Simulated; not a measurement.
# BP (F-43m): O_i (void), q = −2

Aim: the structure, spin and electronic states of O_i (void) in BP (F-43m) with charge −2. The model is a cell of 54 host atoms with 1 O put in.

Program: an electronic-structure code. Level of theory: plane-wave PAW DFT, r2SCAN; relaxation and single points of a defect supercell at fixed charge in a uniform background. Results are calculated unless marked as measured.

## 1. The structure

The cell holds 55 atoms: 27 B, 27 P and 1 O. Its edges and angles: a = 9.623 Å, b = 9.623 Å, c = 9.623 Å, α = 60.0°, β = 60.0°, γ = 60.0°. It derives from BP (space group F-43m). Nearest the centre at fractional (0.750, 0.083, 0.750): O55 at 0.00 Å, B41 at 1.96 Å, B5 at 1.96 Å, B37 at 1.96 Å, B47 at 1.96 Å, P52 at 2.27 Å, P36 at 2.27 Å, P54 at 2.27 Å. The cell carries charge −2.

As a file:

```xyz
55
Lattice="0.0000 6.8046 6.8046 6.8046 0.0000 6.8046 6.8046 6.8046 0.0000" Properties=species:S:1:pos:R:3 pbc="T T T"
B     0.0000    0.0000    0.0000
P     3.4023    3.4023    3.4023
B     2.2682    2.2682    0.0000
P     5.6705    5.6705    3.4023
B     4.5364    4.5364    0.0000
P     7.9386    7.9386    3.4023
B     2.2682    0.0000    2.2682
P     5.6705    3.4023    5.6705
B     4.5364    2.2682    2.2682
P     7.9386    5.6705    5.6705
B     6.8046    4.5364    2.2682
P    10.2068    7.9386    5.6705
B     4.5364    0.0000    4.5364
P     7.9386    3.4023    7.9386
B     6.8046    2.2682    4.5364
P    10.2068    5.6705    7.9386
B     9.0727    4.5364    4.5364
P    12.4750    7.9386    7.9386
B     0.0000    2.2682    2.2682
P     3.4023    5.6705    5.6705
B     2.2682    4.5364    2.2682
P     5.6705    7.9386    5.6705
B     4.5364    6.8046    2.2682
P     7.9386   10.2068    5.6705
B     2.2682    2.2682    4.5364
P     5.6705    5.6705    7.9386
B     4.5364    4.5364    4.5364
P     7.9386    7.9386    7.9386
B     6.8046    6.8046    4.5364
P    10.2068   10.2068    7.9386
B     4.5364    2.2682    6.8046
P     7.9386    5.6705   10.2068
B     6.8046    4.5364    6.8046
P    10.2068    7.9386   10.2068
B     9.0727    6.8046    6.8046
P    12.4750   10.2068   10.2068
B     0.0000    4.5364    4.5364
P     3.4023    7.9386    7.9386
B     2.2682    6.8046    4.5364
P     5.6705   10.2068    7.9386
B     4.5364    9.0727    4.5364
P     7.9386   12.4750    7.9386
B     2.2682    4.5364    6.8046
P     5.6705    7.9386   10.2068
B     4.5364    6.8046    6.8046
P     7.9386   10.2068   10.2068
B     6.8046    9.0727    6.8046
P    10.2068   12.4750   10.2068
B     4.5364    4.5364    9.0727
P     7.9386    7.9386   12.4750
B     6.8046    6.8046    9.0727
P    10.2068   10.2068   12.4750
B     9.0727    9.0727    9.0727
P    12.4750   12.4750   12.4750
O     5.6705   10.2068    5.6705
```

Known beforehand: the electronic dielectric constant, 9.31, and the static one, 9.42, computed on the host (DFPT, PBEsol, on the r2SCAN cell), and a cell off the functional's own equilibrium shifts the ionic part.

The cell's shortest repeat is 9.6 Å.

## 2. Relaxation, r2SCAN

Random displacements of about 0.05 Å break the site symmetry at the start, so that the relaxation can reach a distorted minimum if there is one. Forces are taken on a 2×2×2 shifted mesh. The cell holds 2 electrons more than the neutral one, with a uniform background that keeps it neutral on the whole.

The input, qm2.relax/input.yaml:

```yaml
crystal:
  lattice:
    - [0.0, 2.26818541, 2.26818541]
    - [2.26818541, 0.0, 2.26818541]
    - [2.26818541, 2.26818541, 0.0]
  atoms:
    - { symbol: B, position: [0.0, 0.0, 0.0] }
    - { symbol: P, position: [0.75, 0.75, 0.75] }
  supercell: [3, 3, 3]
  defects: [{ interstitial: { symbol: O, position: [0.75, 0.083333, 0.75] } }]
total_charge: -2
basis:
  ecutwfc: 500
  xc_grid: 2
hamiltonian:
  xc: r2scan
  pseudopotentials: { kind: paw, paw: { folder: soft_1 } }
kpoints:
  mp_grid: { grid: [2, 2, 2], shift: [0.5, 0.5, 0.5] }
scf:
  occupations: { method: fixed }
  max_iter: 100
output:
  forces: true
  charged_corrections: { epsilon: 9.31, static_epsilon: 9.42 }
relax:
  f_tol: 0.02
  max_steps: 80
  random_displacement: { amplitude: 0.05, seed: 9500 }
checkpoint:
  write: "../qm2.relax.run"
  compress: false
  write_wavefunctions: true
  write_every: 100000
```

Launch:

```console
$ dft run input.yaml --threads 4 --pin off --max-ram 7536MiB --backend cpu --events-out ev --progress --plain --runs-dir out
```

Numbers of over 12 decimals in the logs are rounded to 6 here.

Log:

```text
[... repeated set-up lines and file paths are left out, and long positions are rounded to six places ...]
Engine: dft, aarch64-unknown-linux-gnu
Pseudopotentials: kind: paw
Pseudopotential: B, paw, valence charge 3, recommended cutoff 500 eV (meta_gga), soft_1/B.paw
Pseudopotential: P, paw, valence charge 5, recommended cutoff 500 eV (meta_gga), soft_1/P.paw
Pseudopotential: O, paw, valence charge 6, recommended cutoff 500 eV (meta_gga), soft_1/O.paw
Functional definition: r2SCAN
  parameter k0 = 0.174
  parameter k1 = 0.065
  parameter a1 = 4.9479
  exchange = r2scan_x(k0 = k0, k1 = k1, a1 = a1)
  correlation = r2scan_c
Crystal: 55 atoms, lattice volume = 630.129 Å³
Basis set: ecut = 500 eV, 16049 PW (Γ), exchange–correlation on 144×144×144 points (8 copies of the dense FFT grid, shifted against one another)
Bands: 167, of which v1, the nominal top of the filled ones, is band 112 counted from 1 (111 counted from 0)
Symmetry: 1 space group operations
k-points: 4 of 8 (time reversal used)
Non-local potential: B, projectors of the file, l = 0: 2, l = 1: 2, l = 2: 1
Non-local potential: P, projectors of the file, l = 0: 2, l = 1: 2, l = 2: 1
Non-local potential: O, projectors of the file, l = 0: 2, l = 1: 2, l = 2: 1
PAW form: soft (Blöchl's): semilocal exchange-correlation on the pseudo side does not see the compensation charge
PAW frozen core: B, regenerated for the run's functional (the file was generated under x = pbe(κ = 0.804, μ = 0.219515), c = pbe(β = 0.066725))
PAW frozen core: P, regenerated for the run's functional (the file was generated under x = pbe(κ = 0.804, μ = 0.219515), c = pbe(β = 0.066725))
PAW frozen core: O, regenerated for the run's functional (the file was generated under x = pbe(κ = 0.804, μ = 0.219515), c = pbe(β = 0.066725))
PAW one-centre angular grid: B, 302 points (default); XC on 223 of its mesh's 2233 points in the sphere
PAW one-centre angular grid: P, 302 points (default); XC on 160 Gauss nodes
PAW one-centre angular grid: O, 302 points (default); XC on 160 Gauss nodes
Initial density: superposition of atomic densities (chi_scale 0.1, normalization cell, long waves kept (reshape's long-wave potential 0.47 eV rms))
Initial wavefunctions: pseudopotential atomic-orbital guess
Functional: x = r2scan, c = r2scan; τ floored in thin density (d = 2e-4 eV/Å³)
SCF iter   1: F=—  HF=-25307.015895 eV  |F-HF|=—  |Δ(HF+E_count)|=         —  Δρ=1.21e-1  dr2=1.71e2  dr2_τ=8.13e0  ethr=3.10e-3  ⟨swp⟩=6.0  Hψ=2428  notcnv=0  defer=205
preconditioner: auto → Resta (q_TF=auto, 2.296 Å⁻¹)  ε∞=4.6  [insulator: Δε(μ)=0.062 eV  Ē_g=11.636 eV  n_scr=136 (ndim 8)  ℏωp=22.1 eV  f_vac=0.000  ε∞_Penn≈4.6]
SCF iter   2: F=—  HF=-25302.743739 eV  |F-HF|=—  |Δ(HF+E_count)|=    4.27e0  Δρ=1.00e-1  dr2=6.52e1  dr2_τ=7.42e0  ethr=3.10e-3  ⟨swp⟩=4.8  Hψ=1842  notcnv=0  defer=198
SCF iter   3: F=—  HF=-25290.328037 eV  |F-HF|=—  |Δ(HF+E_count)|=    1.24e1  Δρ=4.19e-2  dr2=1.27e1  dr2_τ=1.82e-1  ethr=3.10e-3  ⟨swp⟩=4.0  Hψ=1297  notcnv=0  defer=203
SCF iter   4: F=—  HF=-25291.279996 eV  |F-HF|=—  |Δ(HF+E_count)|=   9.52e-1  Δρ=5.91e-2  dr2=4.06e1  dr2_τ=1.39e0  ethr=3.10e-3  ⟨swp⟩=5.0  Hψ=1266  notcnv=0  defer=201  recentre
SCF iter   5: F=—  HF=-25289.771688 eV  |F-HF|=—  |Δ(HF+E_count)|=    1.51e0  Δρ=2.47e-2  dr2=5.53e0  dr2_τ=1.02e-1  ethr=3.10e-3  ⟨swp⟩=4.0  Hψ=1237  notcnv=0  defer=200
SCF iter   6: F=—  HF=-25289.078849 eV  |F-HF|=—  |Δ(HF+E_count)|=   6.93e-1  Δρ=1.24e-2  dr2=1.75e0  dr2_τ=3.31e-2  ethr=2.47e-3  ⟨swp⟩=2.0  Hψ=726  notcnv=0  defer=207
SCF iter   7: F=—  HF=-25288.822940 eV  |F-HF|=—  |Δ(HF+E_count)|=   2.56e-1  Δρ=4.16e-3  dr2=2.40e-1  dr2_τ=4.32e-3  ethr=7.81e-4  ⟨swp⟩=3.0  Hψ=785  notcnv=0  defer=212
SCF iter   8: F=—  HF=-25288.801235 eV  |F-HF|=—  |Δ(HF+E_count)|=   2.17e-2  Δρ=2.57e-3  dr2=8.86e-2  dr2_τ=2.37e-3  ethr=1.07e-4  ⟨swp⟩=2.5  Hψ=561  notcnv=0  defer=212
SCF iter   9: F=—  HF=-25288.788940 eV  |F-HF|=—  |Δ(HF+E_count)|=   1.23e-2  Δρ=2.34e-4  dr2=4.20e-4  dr2_τ=3.37e-5  ethr=3.95e-5  ⟨swp⟩=3.0  Hψ=957  notcnv=0  defer=212
SCF iter  10: F=—  HF=-25288.788679 eV  |F-HF|=—  |Δ(HF+E_count)|=   2.62e-4  Δρ=3.94e-5  dr2=1.18e-5  dr2_τ=5.49e-7  ethr=1.88e-7  ⟨swp⟩=3.0  Hψ=1158  notcnv=0  defer=212
SCF iter  11: F=-25288.788672 eV  HF=-25288.788679 eV  |F-HF|=6.55e-6  |Δ(HF+E_count)|=   9.01e-8  Δρ=2.69e-5  dr2=7.43e-6  dr2_τ=3.33e-7  ethr=4.46e-9  ⟨swp⟩=6.0  Hψ=1986  notcnv=0
SCF 1 converged in 11 iterations: F = -25288.788672 eV  dr2 = 7.43e-6
  greatest PAW one-centre occupation: 0.899 electrons in one spin orbital (limit 2), on the O atom at site 54 (counted from 0), in its partial waves of l = 0
relax step   1: F+E_penalty+E_count = -25288.78867223 eV  Δ(F+E_penalty+E_count) = +0.000e0 eV  max|allowed force component| = 1.926e0 eV/Å  Δτ_max = 0.0000 Å  (11 SCF iters, dr2 threshold 1.00e-5 eV, accepted)
[... the SCF cycles and remarks between the steps are left out from here to the last step ...]
relax step   2: F+E_penalty+E_count = -25289.97279555 eV  Δ(F+E_penalty+E_count) = -1.184e0 eV  max|allowed force component| = 9.740e-1 eV/Å  Δτ_max = 0.0646 Å  (6 SCF iters, dr2 threshold 1.00e-4 eV, accepted)
relax step   3: F+E_penalty+E_count = -25290.32202911 eV  Δ(F+E_penalty+E_count) = -3.492e-1 eV  max|allowed force component| = 4.208e-1 eV/Å  Δτ_max = 0.0418 Å  (6 SCF iters, dr2 threshold 5.93e-5 eV, accepted)
relax step   4: F+E_penalty+E_count = -25290.35792091 eV  Δ(F+E_penalty+E_count) = -3.589e-2 eV  max|allowed force component| = 3.827e-1 eV/Å  Δτ_max = 0.0263 Å  (5 SCF iters, dr2 threshold 3.30e-5 eV, accepted)
relax step   5: F+E_penalty+E_count = -25290.45359121 eV  Δ(F+E_penalty+E_count) = -9.567e-2 eV  max|allowed force component| = 8.059e-1 eV/Å  Δτ_max = 0.0827 Å  (5 SCF iters, dr2 threshold 2.73e-5 eV, accepted)
relax step   6: F+E_penalty+E_count = -25290.62994448 eV  Δ(F+E_penalty+E_count) = -1.764e-1 eV  max|allowed force component| = 8.160e-1 eV/Å  Δτ_max = 0.0808 Å  (5 SCF iters, dr2 threshold 1.00e-4 eV, accepted)
relax step   7: F+E_penalty+E_count = -25290.75028220 eV  Δ(F+E_penalty+E_count) = -1.203e-1 eV  max|allowed force component| = 3.409e-1 eV/Å  Δτ_max = 0.0719 Å  (5 SCF iters, dr2 threshold 1.00e-4 eV, accepted)
relax step   8: F+E_penalty+E_count = -25290.78940338 eV  Δ(F+E_penalty+E_count) = -3.912e-2 eV  max|allowed force component| = 1.298e-1 eV/Å  Δτ_max = 0.0388 Å  (5 SCF iters, dr2 threshold 2.03e-5 eV, accepted)
[...]
relax step  20: F+E_penalty+E_count = -25292.39857420 eV  Δ(F+E_penalty+E_count) = -3.614e-1 eV  max|allowed force component| = 2.189e0 eV/Å  Δτ_max = 0.1961 Å  (7 SCF iters, dr2 threshold 1.00e-4 eV, accepted)
relax step  21: F+E_penalty+E_count = -25293.34938666 eV  Δ(F+E_penalty+E_count) = -9.508e-1 eV  max|allowed force component| = 2.471e0 eV/Å  Δτ_max = 0.1909 Å  (6 SCF iters, dr2 threshold 1.00e-4 eV, accepted)
relax step  22: F+E_penalty+E_count = -25294.09024784 eV  Δ(F+E_penalty+E_count) = -7.409e-1 eV  max|allowed force component| = 9.311e-1 eV/Å  Δτ_max = 0.1940 Å  (6 SCF iters, dr2 threshold 1.00e-4 eV, accepted)
relax step  23: F+E_penalty+E_count = -25294.29604634 eV  Δ(F+E_penalty+E_count) = -2.058e-1 eV  max|allowed force component| = 7.749e-1 eV/Å  Δτ_max = 0.1099 Å  (6 SCF iters, dr2 threshold 1.00e-4 eV, accepted)
relax step  24: F+E_penalty+E_count = -25294.32390211 eV  Δ(F+E_penalty+E_count) = -2.786e-2 eV  max|allowed force component| = 1.669e-1 eV/Å  Δτ_max = 0.0298 Å  (4 SCF iters, dr2 threshold 8.52e-5 eV, accepted)
relax step  25: F+E_penalty+E_count = -25294.32499290 eV  Δ(F+E_penalty+E_count) = -1.091e-3 eV  max|allowed force component| = 1.262e-1 eV/Å  Δτ_max = 0.0104 Å  (5 SCF iters, dr2 threshold 1.74e-6 eV, accepted)
relax step  26: F+E_penalty+E_count = -25294.32776168 eV  Δ(F+E_penalty+E_count) = -2.769e-3 eV  max|allowed force component| = 4.246e-2 eV/Å  Δτ_max = 0.0321 Å  (5 SCF iters, dr2 threshold 9.95e-7 eV, accepted)
SCF iter   1: F=—  HF=-25294.324652 eV  |F-HF|=—  |Δ(HF+E_count)|=         —  Δρ=7.53e-4  dr2=3.55e-3  dr2_τ=2.50e-2  ethr=1.59e-5  ⟨swp⟩=5.8  Hψ=1405  notcnv=0  defer=212
SCF iter   2: F=—  HF=-25294.328598 eV  |F-HF|=—  |Δ(HF+E_count)|=   3.95e-3  Δρ=3.91e-4  dr2=6.38e-4  dr2_τ=2.48e-5  ethr=1.59e-6  ⟨swp⟩=2.8  Hψ=1159  notcnv=0  defer=212
SCF iter   3: F=—  HF=-25294.328634 eV  |F-HF|=—  |Δ(HF+E_count)|=   3.64e-5  Δρ=9.02e-5  dr2=2.79e-5  dr2_τ=2.99e-6  ethr=2.85e-7  ⟨swp⟩=2.0  Hψ=923  notcnv=0  defer=212
SCF iter   4: F=—  HF=-25294.328425 eV  |F-HF|=—  |Δ(HF+E_count)|=   2.09e-4  Δρ=1.96e-5  dr2=1.86e-6  dr2_τ=1.48e-7  ethr=1.25e-8  ⟨swp⟩=2.8  Hψ=926  notcnv=0  defer=211
SCF iter   5: F=—  HF=-25294.328426 eV  |F-HF|=—  |Δ(HF+E_count)|=   6.58e-7  Δρ=1.02e-5  dr2=4.64e-7  dr2_τ=5.89e-8  ethr=8.30e-10  ⟨swp⟩=2.8  Hψ=928  notcnv=0  defer=211
SCF iter   6: F=-25294.328426 eV  HF=-25294.328426 eV  |F-HF|=4.30e-9  |Δ(HF+E_count)|=   4.56e-8  Δρ=2.27e-6  dr2=2.17e-8  dr2_τ=2.12e-9  ethr=4.46e-11  ⟨swp⟩=4.0  Hψ=2410  notcnv=0
SCF 27 converged in 6 iterations: F = -25294.328426 eV  dr2 = 2.17e-8
relax step  27: F+E_penalty+E_count = -25294.32842600 eV  Δ(F+E_penalty+E_count) = -6.643e-4 eV  max|allowed force component| = 1.868e-2 eV/Å  Δτ_max = 0.0257 Å  (6 SCF iters, accepted)
NSCF: frozen V_eff on 4 k-points
the band table was solved once a step of the walk had ended and its energy, with any forces and stress, was formed, with the checks that follow a solve (4027 applications of the Hamiltonian). They found nothing against the state; [...]
iter 1 solved again at ethr=9.74e-12 eV; its pass at ethr=3.10e-3 eV (dr2=2.18e-8 eV) is discarded
SCF iter   1: F=—  HF=-25294.328426 eV  |F-HF|=—  |Δ(HF+E_count)|=         —  Δρ=2.27e-6  dr2=2.18e-8  dr2_τ=2.13e-9  ethr=9.74e-12  ⟨swp⟩=1.0  Hψ=1868  notcnv=0
SCF iter   2: F=-25294.328426 eV  HF=-25294.328426 eV  |F-HF|=3.72e-9  |Δ(HF+E_count)|=   5.74e-9  Δρ=1.19e-6  dr2=6.10e-9  dr2_τ=3.38e-10  ethr=9.74e-12  ⟨swp⟩=4.0  Hψ=1613  notcnv=0
SCF 28 converged in 2 iterations: F = -25294.328426 eV  dr2 = 6.10e-9
NSCF: frozen V_eff on 4 k-points
the band table was solved once a step of the walk had ended and its energy, with any forces and stress, was formed, with the checks that follow a solve (2472 applications of the Hamiltonian). They found nothing against the state; [...]
SCF converged after 2 iterations
Free energy (F): -25294.328426 eV
Harris-Foulkes:  -25294.328426 eV  (|F-HF|=3.72e-9)
Internal energy: -25294.328426 eV  (E = F + TS)
E sigma→0 (E₀):  -25294.328426 eV
Fermi energy:    11.099538 eV
--- Per-component energies (eV) ---
  E_band       = 532.321658
  E_kinetic    = 3487.332042
  E_local      = -2182.950401  (includes V_loc(G=0)·N_el)
  E_nonlocal   = 1109.402645
  E_hartree    = 693.197520
  E_xc         = -2839.399897
  E_vxc        = -3085.340836  (∫ρ·V_xc dr)
  E_paw        = -17600.207419  (= ΣΔE_a)
  E_vpaw       = -325.024556  (= ΣTr[D̂ρ^β])
  E_aug_tail   = 0.000290  (compensation charges beyond the density's cutoff)
  E_vtau       = 142.507425  (kinetic-family band-sum trace: ∫τ·v_τ [+ j·A + Jᵃ·Aᵃ] dr)
  E_ewald      = -7958.720583
  E_core_change = -2.982622  (= ΣΔE_core)
  E_smearing   = -0.000000  (= −TS)
  E_closure    = 0.000000  (closes the sum)
  E_deformation_potential = -32.806282  (in the stress; not in F)
  Σ components = -25294.328426   (vs F -25294.328426, Δ=0.00e0)
--- Forces (eV/Å), atoms counted from 1 ---
  atom   1  B     -0.00033856    -0.00045049     0.00173168
  atom   2  P     -0.00163804     0.00092954     0.00396213
  [... 2 atoms left out ...]
  atom   5  B     -0.00344487     0.00140150     0.00055358
  [... 16 atoms left out ...]
  atom  22  P      0.00517479     0.00424986    -0.00128576
  [... 1 atom left out ...]
  atom  24  P      0.00182638     0.00425056     0.00448319
  [... 11 atoms left out ...]
  atom  36  P     -0.00022677     0.00193204     0.00287118
  atom  37  B     -0.00024098     0.00639287    -0.00465477
  [... 3 atoms left out ...]
  atom  41  B     -0.00315554    -0.00248336    -0.00354079
  [... 5 atoms left out ...]
  atom  47  B      0.00625136     0.00648470    -0.00663855
  [... 4 atoms left out ...]
  atom  52  P      0.00459855    -0.00036370     0.00030969
  [... 1 atom left out ...]
  atom  54  P      0.00294763    -0.00436506    -0.00124094
  atom  55  O     -0.01544602    -0.01097756     0.01881394
  max |Σ_I F_I| component: 4.17e-3 eV/Å
--- Charged-cell corrections in eV (Makov–Payne, q = -2.000 e, ε = 9.420) ---
  F (periodic)     = -25294.328426  (uncorrected; the corrections below are reported, never added to it)
  E_corr1          = +1.029977  (monopole, q²α_M/2εL)
  F Makov-Payne    = -25293.298449  (F + E_corr1; no measured alignment; for a localised charge, not one spread in a band: unchecked)
  no potential alignment in this run, which stands beside a crystal: run the host's input off dft write-host-input, and read the two finished runs by dft place-levels (neither reads a slab, a wire or a sheet, whose cell leaves a vacuum)
--- Band table (eV) ---
  k-point 0: bands = ["-13.9290", "-6.8301", "-5.8814", "-5.5145", [... 159 left out ...] "16.1470", "16.2258", "16.7429", "16.7903"]
  k-point 1: bands = ["-13.9289", "-6.5745", "-6.1573", "-5.8135", [... 159 left out ...] "15.8023", "15.8645", "15.9326", "15.9681"]
  [... further k-points left out ...]
--- Relaxed structure (27 steps of the walk, 27 accepted, 0 SCFs on fresh bases) ---
  F+E_penalty+E_count = -25294.32842600 eV   max|allowed force component| = 1.868e-2 eV/Å
  atoms:
    - { symbol: B, position: [0.003714, -0.002481, -0.000326] }
    - { symbol: P, position: [0.243452, 0.245920, 0.260288] }
    [... 2 atoms left out ...]
    - { symbol: B, position: [3.152894338682977e-5, -0.001196, 0.667811] }
    [... 16 atoms left out ...]
    - { symbol: P, position: [0.591001, 0.252348, 0.553972] }
    [... 1 atom left out ...]
    - { symbol: P, position: [0.565449, 0.227477, 0.973036] }
    [... 11 atoms left out ...]
    - { symbol: P, position: [0.587007, 0.918337, 0.914926] }
    - { symbol: B, position: [0.669357, -0.014249, 0.017459] }
    [... 3 atoms left out ...]
    - { symbol: B, position: [0.670324, 0.002439, 0.661668] }
    [... 5 atoms left out ...]
    - { symbol: B, position: [0.679264, 0.341287, 0.623853] }
    [... 4 atoms left out ...]
    - { symbol: P, position: [0.919339, 0.915240, 0.581613] }
    [... 1 atom left out ...]
    - { symbol: P, position: [0.917105, 0.915081, 0.918732] }
    - { symbol: O, position: [0.591751, 0.260010, 0.787883] }
```

Wall time 9.9 min (4 threads of Arm Neoverse V1, shared host); peak memory 3.1 GiB.

The steps of the relaxation (22 of 27):

| step | energy less that of the first step (eV) | largest force component (eV/Å) |
| --- | --- | --- |
| 1 | 0.0000 | 1.9257 |
| 2 | -1.1841 | 0.9740 |
| 3 | -1.5334 | 0.4208 |
| 5 | -1.6649 | 0.8059 |
| 6 | -1.8413 | 0.8160 |
| 7 | -1.9616 | 0.3409 |
| 8 | -2.0007 | 0.1298 |
| 10 | -2.0067 | 0.1080 |
| 11 | -2.0137 | 0.2334 |
| 12 | -2.0386 | 0.5827 |
| 13 | -2.1475 | 0.5427 |
| 15 | -2.3662 | 0.3356 |
| 16 | -2.3834 | 0.3174 |
| 17 | -2.4317 | 0.5531 |
| 18 | -2.8868 | 1.2148 |
| 20 | -3.6099 | 2.1890 |
| 21 | -4.5607 | 2.4714 |
| 22 | -5.3016 | 0.9311 |
| 23 | -5.5074 | 0.7749 |
| 25 | -5.5363 | 0.1262 |
| 26 | -5.5391 | 0.0425 |
| 27 | -5.5398 | 0.0187 |

The atoms that moved most (Å, from the sites as typed, ahead of the random displacement, the mean shift of all atoms taken out):

| atom | dx | dy | dz | length |
| --- | --- | --- | --- | --- |
| O55 | 1.457 | -0.816 | 0.123 | 1.674 |
| P24 | 0.227 | 0.265 | -0.277 | 0.446 |
| B47 | -0.241 | -0.202 | 0.137 | 0.343 |
| P22 | -0.187 | -0.144 | 0.066 | 0.245 |
| B45 | -0.134 | -0.092 | 0.031 | 0.165 |
| B37 | 0.019 | 0.140 | -0.081 | 0.163 |
| B25 | 0.107 | 0.064 | -0.091 | 0.154 |
| P32 | -0.015 | 0.074 | -0.067 | 0.101 |

The largest force component ends at 0.0187 eV/Å, within the tolerance of 0.02 eV/Å. The energy fell by 5.54 eV, counted from the randomly displaced start.

Neighbours of O55 at the end:

| atom | distance (Å) |
| --- | --- |
| B47 | 1.381 |
| P24 | 1.551 |
| P22 | 2.292 |
| B25 | 2.469 |
| B37 | 2.500 |
| P28 | 2.744 |
| P40 | 2.772 |
| P6 | 2.862 |
| B29 | 2.864 |
| P36 | 2.895 |
| B41 | 2.900 |

Among the bonds that opened: P24–B47 1.96 to 2.74 Å.

Among the atoms that came to bonding distance: P24–O55 1.55 Å (from 2.27); B47–O55 1.38 Å (from 1.96).

(Continued in part 2 of 2.)

[Logs are printed without paths, hosts, clocks, repeated set-up lines and the standing remarks that a program may print on its own settings, such as how far it seeks lower states.]

[Hosts, paths, dates, database ids (printed as entryN), source tags and the programs' standing remarks are cut or masked in the printed files.]

[A defect's name tells the site on which it was built; relaxed atoms can leave that site.]

[For some hosts the program warned that the k-mesh of the response run may be too coarse for force constants and the static dielectric constant; such warnings are not shown here.]
